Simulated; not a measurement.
# B (R-3m): H_i (antibonding, by B), q = −1

How does the lattice of B (R-3m) respond to H_i (antibonding, by B) at charge −1, and which states lie at the filling edge? The model is a cell of 96 host atoms with 1 H put in.

Calculated with an electronic-structure code; plane-wave PAW DFT, PBEsol; relaxation and single points of a defect supercell at fixed charge in a uniform background.

**1. Starting point**

The cell holds 97 atoms: 96 B and 1 H. Its edges and angles: a = 10.057 Å, b = 10.057 Å, c = 10.057 Å, α = 58.0°, β = 58.0°, γ = 58.0°. It derives from B (space group R-3m). Nearest the centre at fractional (0.515, 0.515, 0.475): H97 at 0.00 Å, B80 at 1.47 Å, B74 at 1.59 Å, B58 at 1.60 Å, B35 at 1.60 Å, B52 at 1.60 Å, B29 at 1.60 Å, B61 at 1.79 Å. The cell carries charge −1.

The host's dielectric constants go in as inputs: (10.40, 10.40, 7.74) for the electrons alone, (10.57, 10.57, 7.78) with the ions, computed on the host (DFPT, PBEsol).

The cell's shortest repeat is 9.8 Å.

**2. Relaxing the atoms, PBEsol**

Each atom starts 0.08 Å or so off its site in a random direction: a symmetric start keeps its symmetry, and would miss off-centre moves and Jahn–Teller distortions. Forces are taken at the zone centre alone. The cell holds 1 electron more than the neutral one, with a uniform background that keeps it neutral on the whole.

File qm1.relax/input.yaml:

```yaml
crystal:
  lattice:
    - [2.43825082, 1.40772477, 4.16655833]
    - [-2.43825082, 1.40772477, 4.16655833]
    - [0.0, -2.81544954, 4.16655833]
  atoms:
    - { symbol: B, position: [0.01061443, 0.65382878, 0.01061443] }
    - { symbol: B, position: [0.01061443, 0.01061443, 0.65382878] }
    - { symbol: B, position: [0.65382878, 0.01061443, 0.01061443] }
    - { symbol: B, position: [0.34617122, 0.98938557, 0.98938557] }
    - { symbol: B, position: [0.98938557, 0.34617122, 0.98938557] }
    - { symbol: B, position: [0.98938557, 0.98938557, 0.34617122] }
    - { symbol: B, position: [0.22158663, 0.62980954, 0.22158663] }
    - { symbol: B, position: [0.22158663, 0.22158663, 0.62980954] }
    - { symbol: B, position: [0.62980954, 0.22158663, 0.22158663] }
    - { symbol: B, position: [0.37019046, 0.77841337, 0.77841337] }
    - { symbol: B, position: [0.77841337, 0.37019046, 0.77841337] }
    - { symbol: B, position: [0.77841337, 0.77841337, 0.37019046] }
  supercell: [2, 2, 2]
  defects:
    - { interstitial: { symbol: H, position: [0.514548, 0.514548, 0.475133] } }
total_charge: -1
basis:
  ecutwfc: 420
  xc_grid: 2
hamiltonian:
  xc: pbesol
kpoints:
  mp_grid: { grid: [1, 1, 1] }
scf:
  occupations: { method: fixed }
  max_iter: 60
output:
  forces: true
  charged_corrections: { epsilon: [10.4, 10.4, 7.74], static_epsilon: [10.57, 10.57, 7.78] }
relax:
  f_tol: 0.02
  max_steps: 80
  random_displacement: { amplitude: 0.08, seed: 9530 }
checkpoint:
  write: "../qm1.relax.run"
  compress: false
  write_wavefunctions: true
  write_every: 100000
```

Launch:

```bash
dft run input.yaml --threads 2 --pin off --max-ram 3768MiB --backend cpu --events-out ev --progress --plain --runs-dir out
```

Numbers of over 12 decimals in the logs are rounded to 6 here.

What it wrote:

```text
[... repeated set-up lines and file paths are left out, and long positions are rounded to six places ...]
Engine: dft, aarch64-unknown-linux-gnu
Pseudopotentials: kind: paw
Pseudopotential: B, paw, valence charge 3, recommended cutoff 420 eV (normal), B.paw
Pseudopotential: H, paw, valence charge 1, recommended cutoff 420 eV (normal), H.paw
Functional definition: PBEsol
  exchange = pbesol_x
  correlation = pbesol_c
Crystal: 97 atoms, lattice volume = 686.459 Å³
Basis set: ecut = 420 eV, 13449 PW (Γ), exchange–correlation on 144×144×144 points (8 copies of the dense FFT grid, shifted against one another)
Bands: 242, of which v1, the nominal top of the filled ones, is band 145 counted from 1 (144 counted from 0)
Symmetry: 1 space group operations
k-points: 1
Non-local potential: B, projectors of the file, l = 0: 2, l = 1: 2, l = 2: 1
Non-local potential: H, projectors of the file, l = 0: 2, l = 1: 1
PAW form: soft (Blöchl's): semilocal exchange-correlation on the pseudo side does not see the compensation charge
PAW frozen core: B, regenerated for the run's functional, and the local potential with it (the file was generated under x = pbe(κ = 0.804, μ = 0.219515), c = pbe(β = 0.066725))
PAW one-centre angular grid: B, 110 points (default); XC on 64 Gauss nodes
PAW one-centre angular grid: H, 110 points (default); XC on 64 Gauss nodes
Initial density: superposition of atomic densities (neutral atoms scaled as one to the charged cell's electrons: chi_scale 0, normalization atom), corrected by the library's trained network
Initial wavefunctions: pseudopotential atomic-orbital guess
Functional: x = pbesol(κ = 0.804, μ = 0.123457), c = pbesol(β = 0.046)
SCF iter   1: F=—  HF=-14871.647041 eV  |F-HF|=—  |Δ(HF+E_count)|=         —  Δρ=3.90e-1  dr2=7.07e2  ethr=1.77e-3  ⟨swp⟩=5.0  Hψ=1033  notcnv=0  defer=95
preconditioner: auto → Resta (q_TF=auto, 2.363 Å⁻¹)  ε∞=4.7  [insulator: Δε(μ)=0.145 eV  Ē_g=12.485 eV  n_scr=168 (ndim 8)  ℏωp=24.1 eV  f_vac=0.018  ε∞_Penn≈4.7]
SCF iter   2: F=—  HF=-14680.548686 eV  |F-HF|=—  |Δ(HF+E_count)|=    1.91e2  Δρ=1.92e-1  dr2=8.27e1  ethr=1.77e-3  ⟨swp⟩=5.0  Hψ=610  notcnv=0  defer=93
SCF iter   3: F=—  HF=-14647.827290 eV  |F-HF|=—  |Δ(HF+E_count)|=    3.27e1  Δρ=8.45e-2  dr2=1.14e1  ethr=1.77e-3  ⟨swp⟩=4.0  Hψ=449  notcnv=0  defer=94
SCF iter   4: F=—  HF=-14649.268063 eV  |F-HF|=—  |Δ(HF+E_count)|=    1.44e0  Δρ=1.37e-2  dr2=1.69e0  ethr=1.77e-3  ⟨swp⟩=4.0  Hψ=454  notcnv=0  defer=94
SCF iter   5: F=—  HF=-14648.973972 eV  |F-HF|=—  |Δ(HF+E_count)|=   2.94e-1  Δρ=5.26e-3  dr2=1.99e-1  ethr=5.82e-4  ⟨swp⟩=4.0  Hψ=401  notcnv=0  defer=94
SCF iter   6: F=—  HF=-14648.940763 eV  |F-HF|=—  |Δ(HF+E_count)|=   3.32e-2  Δρ=8.85e-4  dr2=1.59e-2  ethr=6.85e-5  ⟨swp⟩=3.0  Hψ=301  notcnv=0  defer=95
SCF iter   7: F=—  HF=-14648.940738 eV  |F-HF|=—  |Δ(HF+E_count)|=   2.57e-5  Δρ=3.91e-4  dr2=2.00e-3  ethr=5.49e-6  ⟨swp⟩=3.0  Hψ=241  notcnv=0  defer=95
SCF iter   8: F=—  HF=-14648.941637 eV  |F-HF|=—  |Δ(HF+E_count)|=   8.99e-4  Δρ=1.16e-4  dr2=3.03e-4  ethr=6.89e-7  ⟨swp⟩=3.0  Hψ=390  notcnv=0  defer=95
SCF iter   9: F=—  HF=-14648.941669 eV  |F-HF|=—  |Δ(HF+E_count)|=   3.22e-5  Δρ=4.19e-5  dr2=3.56e-5  ethr=1.04e-7  ⟨swp⟩=3.0  Hψ=297  notcnv=0  defer=95
SCF iter  10: F=-14648.941669 eV  HF=-14648.941672 eV  |F-HF|=2.81e-6  |Δ(HF+E_count)|=   2.39e-6  Δρ=1.43e-5  dr2=4.50e-6  ethr=3.45e-9  ⟨swp⟩=6.0  Hψ=629  notcnv=0
SCF 1 converged in 10 iterations: F = -14648.941669 eV  dr2 = 4.50e-6
  greatest PAW one-centre occupation: 0.571 electrons in one spin orbital (limit 2), on the B atom at site 39 (counted from 0), in its partial waves of l = 0
relax step   1: F+E_penalty+E_count = -14648.94166872 eV  Δ(F+E_penalty+E_count) = +0.000e0 eV  max|allowed force component| = 4.126e0 eV/Å  Δτ_max = 0.0000 Å  (10 SCF iters, dr2 threshold 1.00e-5 eV, accepted)
[... the SCF cycles and remarks between the steps are left out from here to the last step ...]
relax step   2: F+E_penalty+E_count = -14653.02360315 eV  Δ(F+E_penalty+E_count) = -4.082e0 eV  max|allowed force component| = 1.676e0 eV/Å  Δτ_max = 0.0676 Å  (5 SCF iters, dr2 threshold 1.00e-4 eV, accepted)
relax step   3: F+E_penalty+E_count = -14654.72204307 eV  Δ(F+E_penalty+E_count) = -1.698e0 eV  max|allowed force component| = 2.970e-1 eV/Å  Δτ_max = 0.2000 Å  (5 SCF iters, dr2 threshold 1.00e-4 eV, accepted)
relax step   4: F+E_penalty+E_count = -14654.74937248 eV  Δ(F+E_penalty+E_count) = -2.733e-2 eV  max|allowed force component| = 3.436e-1 eV/Å  Δτ_max = 0.2000 Å  (5 SCF iters, dr2 threshold 5.51e-6 eV, accepted)
relax step   5: F+E_penalty+E_count = -14654.80834943 eV  Δ(F+E_penalty+E_count) = -5.898e-2 eV  max|allowed force component| = 1.744e-1 eV/Å  Δτ_max = 0.2000 Å  (5 SCF iters, dr2 threshold 7.38e-6 eV, accepted)
relax step   6: F+E_penalty+E_count = -14654.82107761 eV  Δ(F+E_penalty+E_count) = -1.273e-2 eV  max|allowed force component| = 4.249e-2 eV/Å  Δτ_max = 0.1046 Å  (5 SCF iters, dr2 threshold 7.84e-6 eV, accepted)
SCF iter   1: F=—  HF=-14654.822929 eV  |F-HF|=—  |Δ(HF+E_count)|=         —  Δρ=6.05e-4  dr2=2.58e-3  ethr=4.25e-6  ⟨swp⟩=4.0  Hψ=451  notcnv=0  defer=95
SCF iter   2: F=—  HF=-14654.822336 eV  |F-HF|=—  |Δ(HF+E_count)|=   5.93e-4  Δρ=2.94e-4  dr2=4.27e-4  ethr=8.89e-7  ⟨swp⟩=1.0  Hψ=250  notcnv=0  defer=92
SCF iter   3: F=—  HF=-14654.822189 eV  |F-HF|=—  |Δ(HF+E_count)|=   1.47e-4  Δρ=6.02e-5  dr2=2.56e-5  ethr=1.47e-7  ⟨swp⟩=2.0  Hψ=255  notcnv=0  defer=91
SCF iter   4: F=—  HF=-14654.822528 eV  |F-HF|=—  |Δ(HF+E_count)|=   3.39e-4  Δρ=1.01e-5  dr2=7.02e-7  ethr=8.82e-9  ⟨swp⟩=2.0  Hψ=284  notcnv=0  defer=91
SCF iter   5: F=-14654.822528 eV  HF=-14654.822528 eV  |F-HF|=6.63e-9  |Δ(HF+E_count)|=   3.23e-8  Δρ=2.89e-6  dr2=6.05e-8  ethr=3.45e-11  ⟨swp⟩=4.0  Hψ=680  notcnv=0
SCF 7 converged in 5 iterations: F = -14654.822528 eV  dr2 = 6.05e-8
relax step   7: F+E_penalty+E_count = -14654.82252799 eV  Δ(F+E_penalty+E_count) = -1.450e-3 eV  max|allowed force component| = 1.794e-2 eV/Å  Δτ_max = 0.0057 Å  (5 SCF iters, accepted)
NSCF: frozen V_eff on 1 k-points
the band table was solved once a step of the walk had ended and its energy, with any forces and stress, was formed, with the checks that follow a solve (1293 applications of the Hamiltonian). They found nothing against the state; [...]
SCF converged after 5 iterations
Free energy (F): -14654.822528 eV
Harris-Foulkes:  -14654.822528 eV  (|F-HF|=6.63e-9)
Internal energy: -14654.822528 eV  (E = F + TS)
E sigma→0 (E₀):  -14654.822528 eV
Fermi energy:    10.292608 eV
--- Per-component energies (eV) ---
  E_band       = 782.938047
  E_kinetic    = 4856.394660
  E_local      = -2971.303665  (includes V_loc(G=0)·N_el)
  E_nonlocal   = 1093.212889
  E_hartree    = 900.767631
  E_xc         = -3130.065821
  E_vxc        = -3734.225654  (∫ρ·V_xc dr)
  E_paw        = -7248.763833  (= ΣΔE_a)
  E_vpaw       = -262.673899  (= ΣTr[D̂ρ^β])
  E_aug_tail   = -0.001293  (compensation charges beyond the density's cutoff)
  E_ewald      = -8156.475346
  E_core_change = 1.412250  (= ΣΔE_core)
  E_smearing   = -0.000000  (= −TS)
  E_closure    = -0.000000  (closes the sum)
  E_deformation_potential = -19.043543  (in the stress; not in F)
  Σ components = -14654.822528   (vs F -14654.822528, Δ=0.00e0)
--- Forces (eV/Å), atoms counted from 1 ---
  atom   1  B     -0.00037664     0.00318676     0.00383011
  atom   2  B     -0.00027071     0.00050385     0.00079501
  [... 15 atoms left out ...]
  atom  18  B     -0.00003187     0.00696147     0.01185993
  [... 10 atoms left out ...]
  atom  29  B      0.00218465    -0.00445568     0.00622797
  [... 5 atoms left out ...]
  atom  35  B      0.00598307    -0.00129019     0.00521527
  [... 3 atoms left out ...]
  atom  39  B      0.00309216     0.00002973    -0.00289585
  [... 12 atoms left out ...]
  atom  52  B     -0.00937712    -0.00257477     0.00648564
  [... 5 atoms left out ...]
  atom  58  B     -0.01209684    -0.00412563    -0.00269074
  [... 2 atoms left out ...]
  atom  61  B     -0.00501493     0.00905337    -0.00547160
  [... 12 atoms left out ...]
  atom  74  B     -0.00138539    -0.00430475    -0.00465950
  [... 5 atoms left out ...]
  atom  80  B     -0.00300654    -0.00675568    -0.00245339
  [... 16 atoms left out ...]
  atom  97  H      0.00170740    -0.00205829    -0.00552764
  max |Σ_I F_I| component: 1.78e-5 eV/Å
--- Charged-cell corrections in eV (Makov–Payne, q = -1.000 e, ε = [10.570, 10.570, 7.780]) ---
  F (periodic)     = -14654.822528  (uncorrected; the corrections below are reported, never added to it)
  E_corr1          = +0.245319  (monopole, q²α_M/2ε̄L, of the cell on which ε is isotropic)
  F Makov-Payne    = -14654.577209  (F + E_corr1; no measured alignment; for a localised charge, not one spread in a band: unchecked)
  no potential alignment in this run, which stands beside a crystal: run the host's input off dft write-host-input, and read the two finished runs by dft place-levels (neither reads a slab, a wire or a sheet, whose cell leaves a vacuum)
--- Band table (eV) ---
  k-point 0: bands = ["-8.2510", "-6.9637", "-6.4006", "-6.1899", [... 234 left out ...] "18.7436", "18.7589", "18.9077", "18.9186"]
--- Relaxed structure (7 steps of the walk, 7 accepted, 0 SCFs on fresh bases) ---
  F+E_penalty+E_count = -14654.82252799 eV   max|allowed force component| = 1.794e-2 eV/Å
  atoms:
    - { symbol: B, position: [0.006916, 0.326455, 0.007193] }
    - { symbol: B, position: [0.006918, 0.007788, 0.325847] }
    [... 15 atoms left out ...]
    - { symbol: B, position: [0.494700, 0.495411, 0.676277] }
    [... 10 atoms left out ...]
    - { symbol: B, position: [0.494778, 0.676792, 0.494873] }
    [... 5 atoms left out ...]
    - { symbol: B, position: [0.389475, 0.685566, 0.389570] }
    [... 3 atoms left out ...]
    - { symbol: B, position: [0.323937, 0.506027, 0.505420] }
    [... 12 atoms left out ...]
    - { symbol: B, position: [0.676105, 0.495353, 0.494948] }
    [... 5 atoms left out ...]
    - { symbol: B, position: [0.684881, 0.390060, 0.389694] }
    [... 2 atoms left out ...]
    - { symbol: B, position: [0.505205, 0.324653, 0.505546] }
    [... 12 atoms left out ...]
    - { symbol: B, position: [0.505285, 0.505965, 0.324142] }
    [... 5 atoms left out ...]
    - { symbol: B, position: [0.610652, 0.611194, 0.315318] }
    [... 16 atoms left out ...]
    - { symbol: H, position: [0.500008, 0.501141, 0.500105] }
```

Elapsed: 55 s, on 2 threads of Arm Neoverse V1, shared host; peak memory 0.86 GiB.

Step by step:

```
step  energy less that of the first step (eV)  largest force component (eV/Å)
   1                                   0.0000                          4.1262
   2                                  -4.0819                          1.6759
   3                                  -5.7804                          0.2970
   4                                  -5.8077                          0.3436
   5                                  -5.8667                          0.1744
   6                                  -5.8794                          0.0425
   7                                  -5.8809                          0.0179
```

The atoms that moved most (Å, from the sites as typed, ahead of the random displacement, the mean shift of all atoms taken out):

| atom | dx | dy | dz | length |
| --- | --- | --- | --- | --- |
| H97 | -0.002 | -0.218 | -0.032 | 0.220 |
| B52 | 0.015 | 0.010 | 0.026 | 0.032 |
| B29 | -0.014 | 0.011 | 0.026 | 0.031 |
| B74 | 0.001 | 0.019 | -0.025 | 0.031 |
| B61 | 0.014 | -0.007 | -0.025 | 0.030 |
| B18 | 0.000 | -0.015 | 0.026 | 0.029 |
| B39 | -0.014 | -0.006 | -0.025 | 0.029 |
| B41 | -0.007 | 0.023 | -0.012 | 0.027 |

The largest force component ends at 0.0179 eV/Å, within the tolerance of 0.02 eV/Å. The energy fell by 5.88 eV, counted from the randomly displaced start.

Neighbours of H97 at the end:

| atom | distance (Å) |
| --- | --- |
| B80 | 1.689 |
| B35 | 1.689 |
| B45 | 1.689 |
| B58 | 1.692 |
| B67 | 1.693 |
| B24 | 1.693 |
| B29 | 1.712 |
| B52 | 1.714 |
| B18 | 1.715 |
| B74 | 1.717 |
| B39 | 1.718 |
| B61 | 1.720 |

**3. Single point on the relaxed structure**

Defect states can disperse in a cell of this size, so the energy is taken again at a 2×2×2 shifted mesh, on the relaxed structure. This run also reports how far each state near the gap is spread.

The sampling is now a 2×2×2 shifted mesh.

File qm1.point/input.yaml:

```yaml
crystal:
  checkpoint: "../qm1.relax.run"
  host: checkpoint
total_charge: -1
basis:
  ecutwfc: 420
  xc_grid: 2
hamiltonian:
  xc: pbesol
kpoints:
  mp_grid: { grid: [2, 2, 2], shift: [0.5, 0.5, 0.5] }
scf:
  occupations: { method: fermi_dirac, width: 0.01 }
  max_iter: 60
output:
  forces: true
  eigenvalues: true
  charged_corrections:
    epsilon: [10.4, 10.4, 7.74]
    static_epsilon: [10.57, 10.57, 7.78]
    defect_position: [0.514548, 0.514548, 0.475133]
  eigenstates: { localisation: true }
  populations: true
  band_densities: [{ bands: [v1, v1] }, { bands: [c1, c1] }]
  write_density: true
  write_potential: true
  volumetric_format: npy
  elf: true
checkpoint:
  read: "../qm1.relax.run"
  write: "../qm1.point.run"
  compress: false
  write_wavefunctions: false
  write_every: 100000
```

What it wrote:

```text
Error: inconsistent input (output.charged_corrections.static_epsilon): in a host of one element the moves of its sublattices along the charge's field cancel in the sum by which one of two constants is taken: a run that moves no atom types one constant, with [...]
```

It took 0.13 s on 2 threads; peak memory 0.1 GiB.

The program refused the input before any cycle.

The program's message: “Error: inconsistent input (output.charged_corrections.static_epsilon): in a host of one element the moves of its sublattices along the charge's field cancel in the sum by which one of two constants is …”

**4. Outcome**

```
charge                                                                 : −1
total moment                                                           : none, the run has no spin polarisation
energy gained in the first finished relaxation of this state as set up : 5.88 eV, from the start as set up
largest displacement from the places given at the start                : 0.22 Å
neighbours of H97                                                      : B 1.69, B 1.69, B 1.69, B 1.69, B 1.69, B 1.69, B 1.71, B 1.71, B 1.71, B 1.72, B 1.72, B 1.72 Å
```

**Reading.** At charge −1 the cell relaxes by 5.88 eV from its start (a figure that depends in part on that start) in its first finished relaxation; after the last one (PBEsol) atoms stand up to 0.22 Å from the places given at the start. The energy fell by 5.881 eV from the randomly displaced start; against the sites as typed, H97 ends farthest off, by 0.22 Å, once the mean shift is taken out. The character of the states at the filling edge was not obtained, because no run with that analysis finished for this charge. Limits: sampling at the zone centre alone can move energies of charged and open-shell states by tenths of an eV or more in cells of this size; PBEsol makes the gap too small and tends to spread out bound carriers.

[Logs are printed without paths, hosts, clocks, repeated set-up lines and the standing remarks that a program may print on its own settings, such as how far it seeks lower states.]

[Hosts, paths, dates, database ids (printed as entryN), source tags and the programs' standing remarks are cut or masked in the printed files.]

[A defect's name tells the site on which it was built; relaxed atoms can leave that site.]

[For some hosts the program warned that the k-mesh of the response run may be too coarse for force constants and the static dielectric constant; such warnings are not shown here.]
